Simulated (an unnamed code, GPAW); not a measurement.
**SiO (model structure) sheet: optical absorption**

Aim: how much light one layer of SiO (model structure) absorbs, and at which energies. The cell was made here by substitution or stacking, whether or not such a phase is known. The cell is first relaxed with the unnamed code.

Calculated with GPAW 26.7.0; DFT, revPBE, plane-wave PAW (GPAW data sets), scalar-relativistic, RPA, optical limit.

Most raw output is cut from this account.

### 1. Starting point

The cell holds 4 atoms: 2 Si and 2 O. Cell: a = 3.703 Å, b = 2.943 Å, c = 28.416 Å, α = 90.0°, β = 90.0°, γ = 90.0°. All Sn replaced by Si in a single layer of SnO. Vacuum lies along c. The height across the vacuum is the one that the program set for its solve, not the one typed.

As a file:

```cif
data_structure
_symmetry_space_group_name_H-M 'P 1'
_symmetry_Int_Tables_number 1
_cell_length_a 3.7030
_cell_length_b 2.9426
_cell_length_c 28.4165
_cell_angle_alpha 90.000
_cell_angle_beta 90.000
_cell_angle_gamma 90.000
_cell_volume 309.64
loop_
_atom_site_label
_atom_site_type_symbol
_atom_site_fract_x
_atom_site_fract_y
_atom_site_fract_z
_atom_site_occupancy
Si1 Si 0.00000 0.00000 0.36845 1
Si2 Si 0.50000 0.50000 0.28722 1
O3 O 0.27629 0.50000 0.34688 1
O4 O 0.77629 0.00000 0.30879 1
```

### 2. Relaxation

Spectra hang on bond lengths, so the cell is first brought to its minimum.

This step: DFT, revPBE, plane-wave PAW, default files, scalar-relativistic, relaxation (unnamed code).

input.yaml

```yaml
crystal:
  lattice:
    - [3.70297661, 0.0, 0.0]
    - [0.0, 2.94258487, 0.0]
    - [0.0, 0.0, 18.63175157]
  atoms:
    - { symbol: Si, position: [0.0, 0.0, 0.56194369] }
    - { symbol: Si, position: [0.5, 0.5, 0.43805631] }
    - { symbol: O, position: [0.276287, 0.5, 0.5290475] }
    - { symbol: O, position: [0.776287, 0.0, 0.4709525] }
  periodic: [true, true, false]
kpoints:
  mp_grid: { grid: [6, 8, 1] }
scf:
  occupations: { method: fermi_dirac, width: 0.05 }
hamiltonian:
  xc: revpbe
output:
  forces: true
  stress: true
  write_density: true
  write_potential: true
  elf: true
  volumetric_format: npy
relax:
  f_tol: 0.02
  max_steps: 50
  cell: {}
```

Started as:

```
$ dft run input.yaml --threads 1 --pin off --max-ram 4096MiB --backend cpu --events-out ev --progress --plain --runs-dir out
```

The job ended after 1.8 min (1 thread of Arm Neoverse V2, shared host; peak memory 0.46 GiB).

With the open boundary the program solves in a cell lengthened to 28.4 Å along the normal; volumes below are of that cell.

Relaxation path:

```tsv
step	energy less that of the first step (eV)	largest force component (eV/Å)	volume (Å³)
1	0.0000	0.5324	309.64
2	-0.1422	0.3478	318.76
3	-0.3008	0.0918	323.12
4	-0.3549	0.2223	328.57
5	-0.3625	0.0837	333.24
6	-0.3639	0.0562	332.83
7	-0.3645	0.0113	332.51
8	-0.3645	0.0017	332.66
9*	-0.4449	0.0096	332.66
10	-0.4732	0.0365	342.00
11	-0.4754	0.1148	350.80
12	-0.4773	0.0135	349.73
13*	-0.4913	0.0160	349.73
14	-0.4913	0.0036	351.12
15*	-0.4918	0.0037	351.12
```

Relaxation steps marked * repeat the geometry before them on a plane-wave basis chosen anew for their cell, so energy and pressure can jump there.

The run keeps the 4 symmetry operations that it works with, so distortions that break them were not tested.

```tsv
cell as run	before	after	change
a (Å)	3.703	4.566	+23.3 %
b (Å)	2.943	2.706	-8.0 %
```

The atoms that moved most (Å, along periodic axes as changes of fractional coordinates times the final cell, across vacuum about the mean position):

```tsv
atom	dx	dy	dz	length
O3	-0.140	0.000	-0.274	0.308
O4	-0.140	0.000	0.274	0.308
Si2	0.140	0.000	0.112	0.179
Si1	0.140	0.000	-0.112	0.179
```

The relaxed structure:

```cif
data_structure
_symmetry_space_group_name_H-M 'P 1'
_symmetry_Int_Tables_number 1
_cell_length_a 4.5659
_cell_length_b 2.7062
_cell_length_c 28.4165
_cell_angle_alpha 90.000
_cell_angle_beta 90.000
_cell_angle_gamma 90.000
_cell_volume 351.12
loop_
_atom_site_label
_atom_site_type_symbol
_atom_site_fract_x
_atom_site_fract_y
_atom_site_fract_z
_atom_site_occupancy
Si1 Si 0.03072 0.00000 0.36451 1
Si2 Si 0.53072 0.50000 0.29115 1
O3 O 0.24557 0.50000 0.33723 1
O4 O 0.74557 0.00000 0.31844 1
```

The relaxation ends with a largest force component of 0.0037 eV/Å.

### 3. Ground state

The self-consistent density comes first; it also tells whether there is a gap, which decides the occupations and the need for a Drude term.

This step: DFT, revPBE, plane-wave PAW (GPAW data sets), scalar-relativistic, ground state (GPAW 26.7.0).

The cell differs from the one that the last finished run ended in (c 28.416 → 18.632 Å).

gs.py

```python
from ase import Atoms
from ase.dft.bandgap import bandgap
from gpaw import GPAW, PW, FermiDirac

atoms = Atoms(['Si', 'Si', 'O', 'O'],
              cell=[[4.565855849500, 0.000000000000, 0.000000000000],
                    [0.000000000000, 2.706217736400, 0.000000000000],
                    [0.000000000000, 0.000000000000, 18.631751570000]],
              scaled_positions=[[0.030721203100, 1.000000000000, 0.555944671500],
                                [0.530721203100, 0.500000000000, 0.444055328500],
                                [0.245565796900, 0.500000000000, 0.514331538300],
                                [0.745565796900, 0.000000000000, 0.485668461700]],
              pbc=[True, True, False])
atoms.calc = GPAW(mode=PW(400), xc='revPBE', kpts={'size': (5, 8, 1), 'gamma': True},
                  occupations=FermiDirac(0.05), maxiter=150, txt='gs.txt')
print('energy (eV)', atoms.get_potential_energy())
print('Fermi level (eV)', atoms.calc.get_fermi_level())
print('valence electrons', atoms.calc.get_number_of_electrons())
print('gap (eV)', bandgap(atoms.calc, output=None)[0])
print('direct gap (eV)', bandgap(atoms.calc, direct=True, output=None)[0])
atoms.calc.write('gs.gpw')
```

Started as:

```
$ OMP_NUM_THREADS=1 python gs.py
```

This step gave:

* energy: -21.55 eV
* Fermi energy: -2.043 eV
* gap on the k-mesh: 1.506 eV
* direct gap on the mesh: 1.506 eV
* electrons: 20

There is a gap, 1.51 eV on this mesh (points off the mesh can give less), so no carriers' term is needed.

### 4. Bands for the response

At the fixed density, many empty bands are solved on the mesh of the response, since the spectrum sums over them.

This step: DFT, revPBE, plane-wave PAW (GPAW data sets), scalar-relativistic, bands at fixed density (GPAW 26.7.0).

nscf.py

```python
from ase.dft.bandgap import bandgap
from gpaw import GPAW, FermiDirac

calc = GPAW('gs.gpw').fixed_density(kpts={'size': (14, 24, 1), 'gamma': True}, nbands=58, convergence={'bands': 52},
                                    occupations=FermiDirac(0.001), txt='nscf.txt')
print('gap (eV)', bandgap(calc, output=None)[0])
print('direct gap (eV)', bandgap(calc, direct=True, output=None)[0])
print('top band over the Fermi level (eV)', min(calc.get_eigenvalues(kpt=k)[51] for k in range(len(calc.get_ibz_k_points()))) - calc.get_fermi_level())
calc.write('full.gpw', mode='all')
```

Started as:

```
$ OMP_NUM_THREADS=1 python nscf.py
```

Numbers from this step:

* gap on the k-mesh: 1.409 eV
* direct gap on the mesh: 1.409 eV

### 5. Dielectric function, RPA

Local fields let the induced charge screen the field inside the cell, which as a rule lowers ε, most along directions where the density is uneven.

This step: DFT, revPBE, plane-wave PAW (GPAW data sets), scalar-relativistic, RPA, optical limit (GPAW 26.7.0).

df.py

```python
from gpaw.response.df import DielectricFunction

df = DielectricFunction('full.gpw', frequencies={'type': 'nonlinear', 'domega0': 0.03, 'omega2': 8},
                        ecut=30,
                        eta=0.1,
                        nbands=52,
                        truncation='2D',
                        txt='df.txt')
for direction in ['x', 'y', 'z']:
    df.get_polarizability(xc='RPA', direction=direction, filename=f'df_{direction}.csv')
```

Started as:

```
$ OMP_NUM_THREADS=1 python df.py
```

Read-outs, printed or worked out from the files:

| Property | Result |
| --- | --- |
| static polarisability along x | 1.688 Å |
| strongest absorbance peak | 9.453 eV |
| peak absorbance | 8.330 % |

Some rows of df_x.csv (energy; Re and Im without local fields; Re and Im with them):

```text
0.000000, 2.024211, 0.000000, 1.688444, 0.000000
0.460735, 2.073853, 0.023109, 1.730711, 0.019732
0.943989, 2.283207, 0.075908, 1.910876, 0.065870
1.451455, 3.072653, 0.825089, 2.605119, 0.733932
1.984998, 1.143570, 1.609172, 0.834458, 1.450838
2.546682, 1.521444, 1.281182, 1.102862, 1.125937
3.138794, 1.744758, 0.342017, 1.189721, 0.257412
3.763875, 2.548615, 1.611208, 1.577780, 0.744649
4.424758, 0.911784, 2.456022, 0.995869, 1.344989
5.124608, 0.512723, 1.359896, 0.785104, 0.924731
5.866977, -0.359505, 1.573871, 0.803118, 1.473518
6.655862, 0.056567, 0.736428, 0.173155, 1.105060
7.495775, 0.756373, 0.826067, 0.689790, 0.734780
8.391833, -0.056798, 1.151781, 0.264855, 1.152515
9.349861, -0.181750, 1.465590, 0.344876, 1.478749
10.376517, -0.260974, 0.835564, -0.282195, 0.938679
11.479449, 0.065322, 0.855973, 0.029847, 0.832117
12.667487, -0.109211, 0.660971, -0.105482, 0.636248
13.950874, -0.135695, 0.657340, -0.101493, 0.616168
15.341572, -0.441666, 0.641535, -0.343004, 0.649088
16.853625, -0.464977, 0.584397, -0.379486, 0.615719
```

The absorbance of the free sheet has structure finer than the step of the table below, so its rows give means over 0.5 eV, whole bins alone (the curve runs from 0 to 17.7 eV). Peaks (eV: height): E ∥ x 4.38: 3.85, 6.39: 5.67, 7.91: 6.00, 9.48: 8.31, 11.63: 6.28, 13.43: 6.78, 14.40: 7.68; E ∥ y 2.62: 12.2, 3.68: 5.71, 4.38: 5.03, 7.73: 6.67, 9.15: 8.21, 12.42: 9.01.

Values under the direct gap are tails of Lorentzian lines. Table of absorbance of the free sheet by photon energy; means over each step:

```tsv
photon energy (eV)	E ∥ x (%)	E ∥ y (%)
0.5	0.00810	0.0366
1.0	0.0603	0.262
1.5	0.840	3.33
2.0	1.67	8.41
2.5	1.37	10.6
3.0	0.712	6.70
3.5	1.31	4.64
4.0	2.46	2.26
4.5	3.41	3.10
5.0	3.38	2.10
5.5	4.19	1.94
6.0	5.19	2.12
6.5	4.96	1.81
7.0	3.78	1.71
7.5	3.68	4.44
8.0	5.64	5.55
8.5	5.42	4.48
9.0	5.83	7.09
9.5	7.94	7.17
10.0	6.78	5.32
10.5	5.34	5.03
11.0	4.88	5.20
11.5	5.80	7.00
12.0	5.86	7.97
12.5	5.16	8.53
13.0	5.49	7.35
13.5	6.40	6.44
14.0	5.56	5.01
14.5	7.34	5.30
15.0	6.65	4.72
15.5	6.04	4.69
16.0	5.86	4.80
16.5	5.93	4.81
17.0	6.11	4.36
```

The Im polarisability per area has structure finer than the step of the table below, so its rows give means over 0.5 eV, whole bins alone (the curve runs from 0 to 17.7 eV). Peaks (eV: height): E ∥ x 1.88: 1.93, 2.55: 1.13, 4.38: 1.44, 6.07: 1.52, 7.91: 1.27, 9.42: 1.51, 14.40: 0.909; E ∥ y 1.91: 8.24, 2.62: 8.36, 4.38: 1.90, 9.15: 1.54; E ∥ z 7.50: 0.229, 8.89: 0.303, 11.03: 0.296, 12.67: 0.304, 14.96: 0.461.

Values under the direct gap are tails of Lorentzian lines. The Im polarisability per area by photon energy; means over each step:

```tsv
photon energy (eV)	E ∥ x (Å)	E ∥ y (Å)	E ∥ z (Å)
0.5	0.0229	0.104	4.2e-4
1.0	0.0890	0.389	0.00106
1.5	0.850	3.49	0.00434
2.0	1.36	7.24	0.0104
2.5	0.870	7.47	0.0225
3.0	0.381	3.82	0.0353
3.5	0.596	2.18	0.0330
4.0	0.988	0.925	0.0180
4.5	1.23	1.14	0.0301
5.0	1.10	0.675	0.0723
5.5	1.25	0.562	0.0581
6.0	1.43	0.568	0.0733
6.5	1.27	0.447	0.107
7.0	0.885	0.390	0.163
7.5	0.799	0.974	0.186
8.0	1.17	1.16	0.150
8.5	1.06	0.866	0.178
9.0	1.08	1.33	0.279
9.5	1.43	1.28	0.202
10.0	1.15	0.884	0.133
10.5	0.845	0.793	0.184
11.0	0.733	0.784	0.269
11.5	0.842	1.03	0.238
12.0	0.816	1.14	0.272
12.5	0.685	1.17	0.295
13.0	0.702	0.961	0.274
13.5	0.797	0.804	0.257
14.0	0.660	0.592	0.236
14.5	0.859	0.608	0.282
15.0	0.747	0.520	0.449
15.5	0.653	0.498	0.427
16.0	0.611	0.496	0.411
16.5	0.601	0.482	0.360
17.0	0.602	0.422	0.304
```

Re polarisability per area against photon energy:

```tsv
photon energy (eV)	E ∥ x (Å)	E ∥ y (Å)	E ∥ z (Å)
0.0	1.69	4.49	0.320
0.5	1.74	4.72	0.321
1.0	1.95	5.66	0.325
1.5	2.53	8.43	0.332
2.0	0.825	3.36	0.338
2.5	1.26	0.960	0.348
3.0	0.960	-2.26	0.325
3.5	1.31	-0.998	0.326
4.0	1.47	-1.24	0.346
4.5	0.976	-1.31	0.379
5.0	0.766	-0.463	0.357
5.5	0.945	-0.0255	0.365
6.0	0.662	-0.0861	0.411
6.5	0.145	0.0742	0.407
7.0	0.167	0.520	0.392
7.5	0.694	1.07	0.341
8.0	0.376	0.0999	0.377
8.5	0.231	0.436	0.380
9.0	0.546	0.511	0.323
9.5	0.0835	-0.172	0.235
10.0	-0.340	-0.221	0.311
10.5	-0.264	-0.0546	0.376
11.0	-0.115	0.00306	0.341
11.5	0.0219	0.184	0.316
12.0	-0.121	-0.103	0.328
12.5	-0.179	-0.327	0.294
13.0	-0.0308	-0.510	0.250
13.5	-0.160	-0.633	0.295
14.0	-0.0762	-0.453	0.268
14.5	-0.192	-0.481	0.406
15.0	-0.299	-0.433	0.306
15.5	-0.318	-0.375	0.194
16.0	-0.300	-0.397	0.161
16.5	-0.343	-0.468	0.122
17.0	-0.410	-0.391	0.113
17.5	-0.503	-0.483	0.220
```

### 6. Results

* static polarisability along x: 1.69 Å
* strongest absorbance peak: 9.45 eV
* peak absorbance: 8.33 %

In words: At this level (revPBE, RPA) the SiO sheet has a static in-plane polarisability of 1.69 Å and absorbs 1.0 % of green light at normal incidence (E ∥ x). In the base run the highest peak of the absorbance is 8.3 % of normally incident light, at 9.45 eV (E ∥ x, up to 18 eV). On the mesh the gap is 1.41 eV and the least direct gap 1.41 eV. Excitons and phonon-assisted transitions are missing; revPBE gaps are as a rule too small, which pulls the onset down and the polarisability up. The sum runs over mesh points, so small or evenly spaced maxima can still be ripples of the mesh. The curves end at 18 eV, about where the summed bands run out. GPAW gives the polarisability directly, with the Coulomb interaction cut off across the sheet. In this version of GPAW the matrix elements of the optical limit are incomplete, which can lower ε − 1 by up to a tenth where first-row anions or d states rule, and shift it by more in d metals.

[Machine, clock and banner lines and Python warnings are left out of the logs.]

[Logs are printed without paths, hosts, clocks, repeated set-up lines and the standing remarks that a program may print on its own settings, such as how far it seeks lower states.]

[Hosts, paths, dates, database ids (printed as entryN), source tags and the programs' standing remarks are cut or masked in the printed files.]
